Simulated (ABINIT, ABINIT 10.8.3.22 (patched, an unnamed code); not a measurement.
# LiH (Fm-3m): G0W0 with ABINIT, start to end

How does a plane-wave GW calculation on LiH (Fm-3m) run from the first input to the gap?

Main program and level: ABINIT 10.8.3.22 (patched build); PBE and many-body steps on it, plane waves.

The database entry behind the starting cell differs from later determinations by our own check (the deuteride, about 0.2 % short), so it need not match the best structure at ambient conditions.

### Step 1. The structure

The structure is cubic, space group Fm-3m (No. 225). The conventional cell has a = 4.074 Å, b = 4.074 Å, c = 4.074 Å, α = 90.00°, β = 90.00°, γ = 90.00°. Li has 6 H at 2.04 Å nearest. H has 6 Li at 2.04 Å nearest. Farther neighbours are not listed.

The cell and positions come from the Crystallography Open Database and are kept as given unless a step says otherwise.

### Step 2. Ground state

This step: ABINIT 10.8.3.22 (patched build); DFT, PBE, plane waves, norm-conserving pseudopotentials.

The ground-state density comes first.

Input file run.abi:

```
acell 3*1.0 Angstrom
rprim 
  0.000000000000 2.036750000000 2.036750000000
  2.036750000000 -0.000000000000 2.036750000000
  2.036750000000 2.036750000000 -0.000000000000
ntypat 2
znucl 3 1
natom 2
typat 1 2
xred 
  0.000000000000 0.000000000000 0.000000000000
  0.500000000000 0.500000000000 0.500000000000
pp_dirpath "pseudos"
pseudos "Li.upf, H.upf"
ecut 33
ngkpt 8 8 8
nshiftk 1
shiftk 0 0 0
kptopt 1
chksymbreak 0
nband 7
occopt 1
tolvrs 1e-10
nstep 60
prtwf 0
optforces 0
optstress 0
indata_prefix "in"
outdata_prefix "out"
tmpdata_prefix "tmp"
```

On the command line:

```sh
$ abinit run.abi > log
```

Numbers of over 12 decimals in the logs are rounded to 6 here.

The log of the run:

```text
.Version 10.8.3.22 of ABINIT. v10.8.2 released Aug 2026.

 Symmetries : space group Fm -3 m (#225); Bravais cF (face-center cubic)
================================================================================
 Values of the parameters that define the memory need of the present run
     intxc =       0    ionmov =       0      iscf =       7    lmnmax =       4
     lnmax =       4     mgfft =      30  mpssoang =       2    mqgrid =    3001
     natom =       2  nloc_mem =       1    nspden =       1   nspinor =       1
    nsppol =       1      nsym =      48    n1xccc =       0    ntypat =       2
    occopt =       1   xclevel =       2
-    mband =           7        mffmem =           1         mkmem =          29
       mpw =        1042          nfft =       27000          nkpt =          29
================================================================================
  Rough estimation (10% accuracy) of disk space for files :
================================================================================

--------------------------------------------------------------------------------
------------- Echo of variables that govern the present computation ------------
--------------------------------------------------------------------------------
 -outvars: echo values of preprocessed input variables --------
            acell      1.8897261259E+00  1.8897261259E+00  1.8897261259E+00 Bohr

      chksymbreak           0
             ecut      3.30000000E+01 Hartree
-          fftalg         112

              ixc     -101130
              kpt      0.00000000E+00  0.00000000E+00  0.00000000E+00
                       1.25000000E-01  0.00000000E+00  0.00000000E+00
                       2.50000000E-01  0.00000000E+00  0.00000000E+00
                       3.75000000E-01  0.00000000E+00  0.00000000E+00
                       5.00000000E-01  0.00000000E+00  0.00000000E+00
                       1.25000000E-01  1.25000000E-01  0.00000000E+00
                       2.50000000E-01  1.25000000E-01  0.00000000E+00
                       3.75000000E-01  1.25000000E-01  0.00000000E+00
                       5.00000000E-01  1.25000000E-01  0.00000000E+00
   [... 18 further rows ...]
                      -3.75000000E-01  5.00000000E-01  1.25000000E-01
                      -2.50000000E-01  5.00000000E-01  2.50000000E-01
         kptrlatt        8    0    0      0    8    0      0    0    8
          kptrlen      4.35453291E+01
P           mkmem          29
            natom           2
            nband           7
            ngfft          30      30      30
             nkpt          29
            nstep          60
             nsym          48
           ntypat           2
              occ      2.000000  2.000000  0.000000  0.000000  0.000000  0.000000
                       0.000000
        optforces           0
        optstress           0
            prtwf           0
            rprim      0.0000000000E+00  2.0367500000E+00  2.0367500000E+00
[...]
spgroup         225

           tolvrs      1.00000000E-10

             xred      0.0000000000E+00  0.0000000000E+00  0.0000000000E+00
[...]
znucl        3.00000    1.00000

================================================================================

 chkinp: Checking input parameters for consistency.

================================================================================
== DATASET  1 ==================================================================
-   mpi_nproc: 1, omp_nthreads: -1 (-1 if OMP is not activated)

--- !DatasetInfo
iteration_state: {dtset: 1, }
dimensions: {natom: 2, nkpt: 29, mband: 7, nsppol: 1, nspinor: 1, nspden: 1, mpw: 1042, }
cutoff_energies: {ecut:  33.0, pawecutdg:  -1.0, }
electrons: {nelect:   4.00000000E+00, charge:   0.00000000E+00, occopt:   1.00000000E+00, tsmear:   1.00000000E-02, }

 Real(R)+Recip(G) space primitive vectors, cartesian coordinates (Bohr,Bohr^-1):
 R(1)=  0.0000000  3.8488997  3.8488997  G(1)= -0.1299073  0.1299073  0.1299073
 R(2)=  3.8488997  0.0000000  3.8488997  G(2)=  0.1299073 -0.1299073  0.1299073
 R(3)=  3.8488997  3.8488997  0.0000000  G(3)=  0.1299073  0.1299073 -0.1299073
 Unit cell volume ucvol=  1.1403542E+02 bohr^3
 Angles (23,13,12)=  6.00000000E+01  6.00000000E+01  6.00000000E+01 degrees

 getcut: wavevector=  0.0000  0.0000  0.0000  ngfft=  30  30  30
         ecut(hartree)=     33.000   => boxcut(ratio)=   2.13368

--- Pseudopotential description ------------------------------------------------
- Li Generated using ONCVPSP code by D. R. Hamann
-  3.00000   3.00000  171031                  znucl, zion, pspdat
12 -101130 1 -1 1944                          pspcod,pspxc,lmax,lloc,mmax
     nproj     2     2
  pspatm : epsatm=    2.74360059
         --- l  ekb(1:nproj) -->
[...]
pspatm: atomic psp has been read  and splines computed

- H Generated using ONCVPSP code by D. R. Hamann
-  1.00000   1.00000  171031                  znucl, zion, pspdat
12 -101130 1 -1 1166                          pspcod,pspxc,lmax,lloc,mmax
     nproj     2     1
  pspatm : epsatm=    0.36186929
         --- l  ekb(1:nproj) -->
             0   -1.701123   -0.534484
             1   -0.503321
 pspatm: atomic psp has been read  and splines computed

   1.24218795E+01                                ecore*ucvol(ha*bohr**3)
--------------------------------------------------------------------------------

_setup2: Arith. and geom. avg. npw (full set) are    1032.553    1032.522

================================================================================

--- !BeginCycle
iteration_state: {dtset: 1, }
solver: {iscf: 7, nstep: 60, nline: 4, wfoptalg: 0, }
tolerances: {tolvrs: 1.00E-10, }

     iter   Etot(hartree)      deltaE(h)  residm     vres2
 ETOT  1  -7.811692    -7.812E+00 6.179E-02 2.587E+01
 ETOT  2  -7.817687    -5.995E-03 2.470E-04 4.040E-01
 ETOT  3  -7.817700    -1.248E-05 1.186E-04 6.596E-03
 ETOT  4  -7.817700    -1.199E-07 2.107E-04 1.152E-04
 ETOT  5  -7.817700    -3.355E-09 9.743E-05 1.581E-07
 ETOT  6  -7.817700    -7.567E-12 9.509E-05 2.306E-09
 ETOT  7  -7.817700     3.908E-14 3.678E-05 2.465E-11

 At SCF step    7       vres2   =  2.47E-11 < tolvrs=  1.00E-10 =>converged.

--- !ResultsGS
iteration_state: {dtset: 1, }
comment   : Summary of ground state results
lattice_vectors:
- [  0.0000000,   3.8488997,   3.8488997, ]
- [  3.8488997,  -0.0000000,   3.8488997, ]
- [  3.8488997,   3.8488997,  -0.0000000, ]
lattice_lengths: [   5.44317,    5.44317,    5.44317, ]
lattice_angles: [ 60.000,  60.000,  60.000, ] # degrees, (23, 13, 12)
lattice_volume:   1.1403542E+02
convergence: {deltae:  3.908E-14, res2:  2.465E-11, residm:  3.678E-05, diffor:  0.000E+00, }
etotal    :  -7.81769999E+00
entropy   :   0.00000000E+00
fermie    :  -1.27892219E-02
cartesian_stress_tensor: null
pressure_GPa: null
xred      :
- [  0.0000E+00,   0.0000E+00,   0.0000E+00, Li]
- [  5.0000E-01,   5.0000E-01,   5.0000E-01,  H]
cartesian_forces: null
force_length_stats: {min: null, max: null, mean: null, }

 Integrated electronic density in atomic spheres:
 ------------------------------------------------
 Atom  Sphere_radius  Integrated_density
    1        2.00000          2.24993717
    2        2.00000          1.27207296
================================================================================

 ----iterations are completed or convergence reached----

 Mean square residual over all n,k,spin=   27.132E-08; max=  36.778E-06
 reduced coordinates (array xred) for    2 atoms
       0.000000000000      0.000000000000      0.000000000000
       0.500000000000      0.500000000000      0.500000000000
 rms dE/dt=  0.0000E+00; max dE/dt=  0.0000E+00; dE/dt below (all hartree)
    1       0.000000000000      0.000000000000      0.000000000000
    2       0.000000000000      0.000000000000      0.000000000000

 cartesian coordinates (angstrom) at end:
    1      0.000000     0.000000     0.000000
    2      2.036750     2.036750     2.036750
 length scales=  1.889726125908  1.889726125908  1.889726125908 bohr
              =  1.000000000000  1.000000000000  1.000000000000 angstroms
 prteigrs : about to open file out_EIG
 Fermi (or HOMO) energy (hartree) =  -0.01279   Average Vxc (hartree)=  -0.30380
 Eigenvalues (hartree) for nkpt=  29  k points:
 kpt#   1, nband=  7, wtk=  0.00195, kpt=  0.0000  0.0000  0.0000 (reduced coord)
  -1.64081   -0.20586    0.55593    0.62682    0.62682    0.62682    0.79790
 prteigrs : prtvol=0 or 1, do not print more k-points.

--- !EnergyTerms
iteration_state     : {dtset: 1, }
comment             : Components of total free energy in Hartree
kinetic             :  5.77687050537613E+00
hartree             :  1.64440145734384E+00
xc                  : -2.05284246565357E+00
Ewald energy        : -3.40272690322020E+00
psp_core            :  1.08930009251063E-01
local_psp           : -5.17068083719169E+00
non_local_psp       : -4.72165175675943E+00
total_energy        : -7.81769999085387E+00
total_energy_eV     : -2.12730454006327E+02
band_energy         : -3.46840377958181E+00

== END DATASET(S) ==============================================================
================================================================================

 -outvars: echo values of variables after computation  --------
           etotal     -7.8176999909E+00
            nband           7
             nkpt          29
          spgroup         225
 [... the other variables as echoed above ...]

 Calculation completed.
```

The job ended after 4.5 s (1 MPI rank of Arm Neoverse V1, shared host; peak memory 0.06 GiB).

This step gave:

```
total energy               : -212.7305 eV
gap                        : 3.022 eV
k of the valence top       : 0.5, 0.5, 0
k of the conduction bottom : 0.5, 0.5, 0
least direct gap           : 3.022 eV
```

The gap is direct, at (0.500, 0.500, 0.000).

### Step 3. Bands along the symmetry lines

Levels along a band path, at the cheap level, show where the edges lie and whether the meshes to come will hold them.

Input file run.abi:

```
acell 3*1.0 Angstrom
rprim 
  0.000000000000 2.036750000000 2.036750000000
  2.036750000000 -0.000000000000 2.036750000000
  2.036750000000 2.036750000000 -0.000000000000
ntypat 2
znucl 3 1
natom 2
typat 1 2
xred 
  0.000000000000 0.000000000000 0.000000000000
  0.500000000000 0.500000000000 0.500000000000
pp_dirpath "pseudos"
pseudos "Li.upf, H.upf"
ecut 33
iscf -2
irdden 1
kptopt 0
nkpt 50
kpt 
  0.00000000 0.00000000 0.00000000
  0.06250000 0.00000000 0.06250000
  0.12500000 0.00000000 0.12500000
  0.18750000 0.00000000 0.18750000
  0.25000000 0.00000000 0.25000000
  0.31250000 0.00000000 0.31250000
  0.37500000 0.00000000 0.37500000
  0.43750000 0.00000000 0.43750000
  0.50000000 0.00000000 0.50000000
  0.51562500 0.03125000 0.51562500
  0.53125000 0.06250000 0.53125000
  0.54687500 0.09375000 0.54687500
  0.56250000 0.12500000 0.56250000
  0.57812500 0.15625000 0.57812500
  0.59375000 0.18750000 0.59375000
  0.60937500 0.21875000 0.60937500
  0.62500000 0.25000000 0.62500000
  0.37500000 0.37500000 0.75000000
  0.32812500 0.32812500 0.65625000
  0.28125000 0.28125000 0.56250000
  0.23437500 0.23437500 0.46875000
  0.18750000 0.18750000 0.37500000
  0.14062500 0.14062500 0.28125000
  0.09375000 0.09375000 0.18750000
  0.04687500 0.04687500 0.09375000
  0.00000000 0.00000000 0.00000000
  0.06250000 0.06250000 0.06250000
  0.12500000 0.12500000 0.12500000
  0.18750000 0.18750000 0.18750000
  0.25000000 0.25000000 0.25000000
  0.31250000 0.31250000 0.31250000
  0.37500000 0.37500000 0.37500000
  0.43750000 0.43750000 0.43750000
  0.50000000 0.50000000 0.50000000
  0.50000000 0.46875000 0.53125000
  0.50000000 0.43750000 0.56250000
  0.50000000 0.40625000 0.59375000
  0.50000000 0.37500000 0.62500000
  0.50000000 0.34375000 0.65625000
  0.50000000 0.31250000 0.68750000
  0.50000000 0.28125000 0.71875000
  0.50000000 0.25000000 0.75000000
  0.50000000 0.21875000 0.71875000
  0.50000000 0.18750000 0.68750000
  0.50000000 0.15625000 0.65625000
  0.50000000 0.12500000 0.62500000
  0.50000000 0.09375000 0.59375000
  0.50000000 0.06250000 0.56250000
  0.50000000 0.03125000 0.53125000
  0.50000000 0.00000000 0.50000000
istwfk *1
nband 9
nbdbuf 2
tolwfr 1e-08
nstep 40
prtwf 0
prtvol 0
indata_prefix "in"
outdata_prefix "out"
tmpdata_prefix "tmp"
```

On the command line:

```sh
$ abinit run.abi > log
```

The log of the run:

```text
.Version 10.8.3.22 of ABINIT. v10.8.2 released Aug 2026.

 Symmetries : space group Fm -3 m (#225); Bravais cF (face-center cubic)
[... echo of the input left out ...]
== DATASET  1 ==================================================================
-   mpi_nproc: 1, omp_nthreads: -1 (-1 if OMP is not activated)

--- !DatasetInfo
iteration_state: {dtset: 1, }
dimensions: {natom: 2, nkpt: 50, mband: 9, nsppol: 1, nspinor: 1, nspden: 1, mpw: 1056, }
cutoff_energies: {ecut:  33.0, pawecutdg:  -1.0, }
electrons: {nelect:   4.00000000E+00, charge:   0.00000000E+00, occopt:   1.00000000E+00, tsmear:   1.00000000E-02, }

 Real(R)+Recip(G) space primitive vectors, cartesian coordinates (Bohr,Bohr^-1):
 R(1)=  0.0000000  3.8488997  3.8488997  G(1)= -0.1299073  0.1299073  0.1299073
 R(2)=  3.8488997  0.0000000  3.8488997  G(2)=  0.1299073 -0.1299073  0.1299073
 R(3)=  3.8488997  3.8488997  0.0000000  G(3)=  0.1299073  0.1299073 -0.1299073
 Unit cell volume ucvol=  1.1403542E+02 bohr^3
 Angles (23,13,12)=  6.00000000E+01  6.00000000E+01  6.00000000E+01 degrees

 getcut: wavevector=  0.0000  0.0000  0.0000  ngfft=  30  30  30
         ecut(hartree)=     33.000   => boxcut(ratio)=   2.13368

--- Pseudopotential description ------------------------------------------------
- Li Generated using ONCVPSP code by D. R. Hamann
-  3.00000   3.00000  171031                  znucl, zion, pspdat
12 -101130 1 -1 1944                          pspcod,pspxc,lmax,lloc,mmax
     nproj     2     2
  pspatm : epsatm=    2.74360059
         --- l  ekb(1:nproj) -->
             0   -4.951544   -1.544797
             1   -2.250661   -0.474685
 pspatm: atomic psp has been read  and splines computed

- H Generated using ONCVPSP code by D. R. Hamann
-  1.00000   1.00000  171031                  znucl, zion, pspdat
12 -101130 1 -1 1166                          pspcod,pspxc,lmax,lloc,mmax
     nproj     2     1
  pspatm : epsatm=    0.36186929
         --- l  ekb(1:nproj) -->
             0   -1.701123   -0.534484
             1   -0.503321
 pspatm: atomic psp has been read  and splines computed

--------------------------------------------------------------------------------

================================================================================
 prteigrs : about to open file out_EIG
 Non-SCF case, kpt    1 (  0.00000  0.00000  0.00000), residuals and eigenvalues=
  1.04E-09  5.73E-09  1.06E-09  9.15E-09  1.08E-09  6.52E-09  3.73E-09  6.83E-07
  9.41E-08
 -1.6408E+00 -2.0586E-01  5.5593E-01  6.2682E-01  6.2682E-01  6.2682E-01
[...]
Non-SCF case, kpt    2 (  0.06250  0.00000  0.06250), residuals and eigenvalues=
  4.88E-09  5.09E-09  3.30E-09  6.01E-10  5.35E-10  9.11E-10  8.80E-09  1.05E-07
  1.20E-07
 -1.6407E+00 -2.0249E-01  5.3564E-01  5.9928E-01  5.9928E-01  6.4245E-01
[...]
Non-SCF case, kpt    3 (  0.12500  0.00000  0.12500), residuals and eigenvalues=
  3.91E-09  2.31E-09  2.95E-09  8.49E-10  2.84E-09  5.00E-09  1.54E-09  2.70E-06
  8.58E-09
 -1.6405E+00 -1.9235E-01  4.9312E-01  5.4826E-01  5.4826E-01  6.5630E-01
[...]
Non-SCF case, kpt   49 (  0.50000  0.03125  0.53125), residuals and eigenvalues=
[...]
-1.6390E+00 -1.3086E-02  9.9547E-02  3.6416E-01  3.7742E-01  5.0546E-01
[...]
Non-SCF case, kpt   50 (  0.50000  0.00000  0.50000), residuals and eigenvalues=
[...]
-1.6390E+00 -1.2789E-02  9.8269E-02  3.7629E-01  3.7629E-01  4.9077E-01
[...]
--- !ResultsGS
iteration_state: {dtset: 1, }
comment   : Summary of ground state results
lattice_vectors:
- [  0.0000000,   3.8488997,   3.8488997, ]
- [  3.8488997,  -0.0000000,   3.8488997, ]
- [  3.8488997,   3.8488997,  -0.0000000, ]
lattice_lengths: [   5.44317,    5.44317,    5.44317, ]
lattice_angles: [ 60.000,  60.000,  60.000, ] # degrees, (23, 13, 12)
lattice_volume:   1.1403542E+02
convergence: {deltae:  0.000E+00, res2:  0.000E+00, residm:  9.990E-09, diffor:  0.000E+00, }
etotal    :  -7.81769999E+00
entropy   :   0.00000000E+00
fermie    :  -1.27892219E-02
cartesian_stress_tensor: null
pressure_GPa: null
xred      :
- [  0.0000E+00,   0.0000E+00,   0.0000E+00, Li]
- [  5.0000E-01,   5.0000E-01,   5.0000E-01,  H]
cartesian_forces: null
force_length_stats: {min: null, max: null, mean: null, }

 Integrated electronic density in atomic spheres:
 ------------------------------------------------
 Atom  Sphere_radius  Integrated_density
[...]
================================================================================

 ----iterations are completed or convergence reached----

 Mean square residual over all n,k,spin=   29.651E-10; max=  99.900E-10
 reduced coordinates (array xred) for    2 atoms
       0.000000000000      0.000000000000      0.000000000000
       0.500000000000      0.500000000000      0.500000000000

 cartesian coordinates (angstrom) at end:
    1      0.000000     0.000000     0.000000
    2      2.036750     2.036750     2.036750
 length scales=  1.889726125908  1.889726125908  1.889726125908 bohr
              =  1.000000000000  1.000000000000  1.000000000000 angstroms
 prteigrs : about to open file out_EIG
 Eigenvalues (hartree) for nkpt=  50  k points:
 kpt#   1, nband=  9, wtk=  1.00000, kpt=  0.0000  0.0000  0.0000 (reduced coord)
[...]
kpt#   2, nband=  9, wtk=  1.00000, kpt=  0.0625  0.0000  0.0625 (reduced coord)
[...]
kpt#   3, nband=  9, wtk=  1.00000, kpt=  0.1250  0.0000  0.1250 (reduced coord)
[...]
kpt#  49, nband=  9, wtk=  1.00000, kpt=  0.5000  0.0313  0.5313 (reduced coord)
  -1.63896   -0.01309    0.09955    0.36416    0.37742    0.50546    0.59859    1.20315
   1.22809
 kpt#  50, nband=  9, wtk=  1.00000, kpt=  0.5000  0.0000  0.5000 (reduced coord)
  -1.63897   -0.01279    0.09827    0.37629    0.37629    0.49077    0.59808    1.22697
   1.22753

== END DATASET(S) ==============================================================
================================================================================

 -outvars: echo values of variables after computation  --------
            nband           9
             nkpt          50
          spgroup         225
 [... the other variables as echoed above ...]

 Calculation completed.
```

The job ended after 4.3 s (1 MPI rank; peak memory 0.06 GiB).

Numbers from this step:

| Quantity | Value |
| --- | --- |
| gap | 3.022 eV |
| k of the valence top | 0.5, 0, 0.5 |
| k of the conduction bottom | 0.5, 0, 0.5 |
| least direct gap | 3.022 eV |

The gap is 3.022 eV, as in the run before at this level.

Electronic bands along the path, in eV, zero at the top of the highest filled band; v1 is the highest filled band, c1 the lowest empty one:

```tsv
point	v2	v1	c1	c2	c3	c4
Γ	-44.30	-5.25	15.48	17.40	17.40	17.40
halfway	-44.28	-3.75	10.13	12.73	12.73	15.96
X	-44.25	0.00	3.02	10.59	10.59	13.70
halfway	-44.25	-0.08	3.30	8.96	10.86	15.50
U	-44.25	-0.47	4.13	7.41	11.68	15.68
jump to K	-44.25	-0.47	4.13	7.41	11.68	15.68
halfway	-44.27	-3.67	9.75	9.89	15.65	16.99
Γ	-44.30	-5.25	15.48	17.40	17.40	17.40
halfway	-44.28	-4.21	9.46	14.60	16.21	16.21
L	-44.26	-2.49	4.80	13.25	16.07	16.07
halfway	-44.26	-1.61	5.00	8.66	12.93	15.97
W	-44.25	-0.20	5.24	5.24	11.40	17.12
halfway	-44.25	-0.10	3.58	7.93	10.99	16.83
X	-44.25	0.00	3.02	10.59	10.59	13.70
```

The electronic bands as a text plot (rows in eV, shown from -8.0 to 9.0 only):

```
    8.7 |              ++     ++                      +       +
    8.0 |       ++       +    ++             ++              +
    7.2 |                 ++++                         +
    6.5 |                   ++                 +        +   +
    5.8 |         +                                      + +
    5.1 |                  +                    +++++++++++
    4.4 |                 +                                ++
    3.7 |          ++   ++                                   +
    3.0 |            +++                                      +++
    2.3 |
    1.6 |
    0.9 |
    0.2 |            ****                                  ******
   -0.6 |          **    **                             ***
   -1.3 |                  *                          **
   -2.0 |         *         **                      **
   -2.7 |       **            **                ****
   -3.4 |                       *            ***
   -4.1 |    ***                 **         *
   -4.8 | ***                      ***   ***
   -5.5 |*                            ***
   -6.2 |
   -6.9 |
   -7.6 |
         Γ           X  U|K            Γ         L        W     X
```

(Continued in part 2 of 2.)

[Paths, hosts, dates, memory and timing lines, banners, echoed tables and standing remarks are left out of the program output.]

[Logs are printed without paths, hosts, clocks, repeated set-up lines and the standing remarks that a program may print on its own settings, such as how far it seeks lower states.]

[Runs of the session that timed out or met a known fault of the program may be left out.]

[Hosts, paths, dates, database ids (printed as entryN), source tags and the programs' standing remarks are cut or masked in the printed files.]

[G0W0 gaps are taken among the corrected bands and points alone; a level outside them can change the order at an edge.]

[Where the unnamed code stands beside ABINIT at settings called matched, ABINIT's density can come from a denser mesh and the files from another edition; pairs whose starting gaps differed by over 0.03 eV were left out, so agreement reads better than it is.]
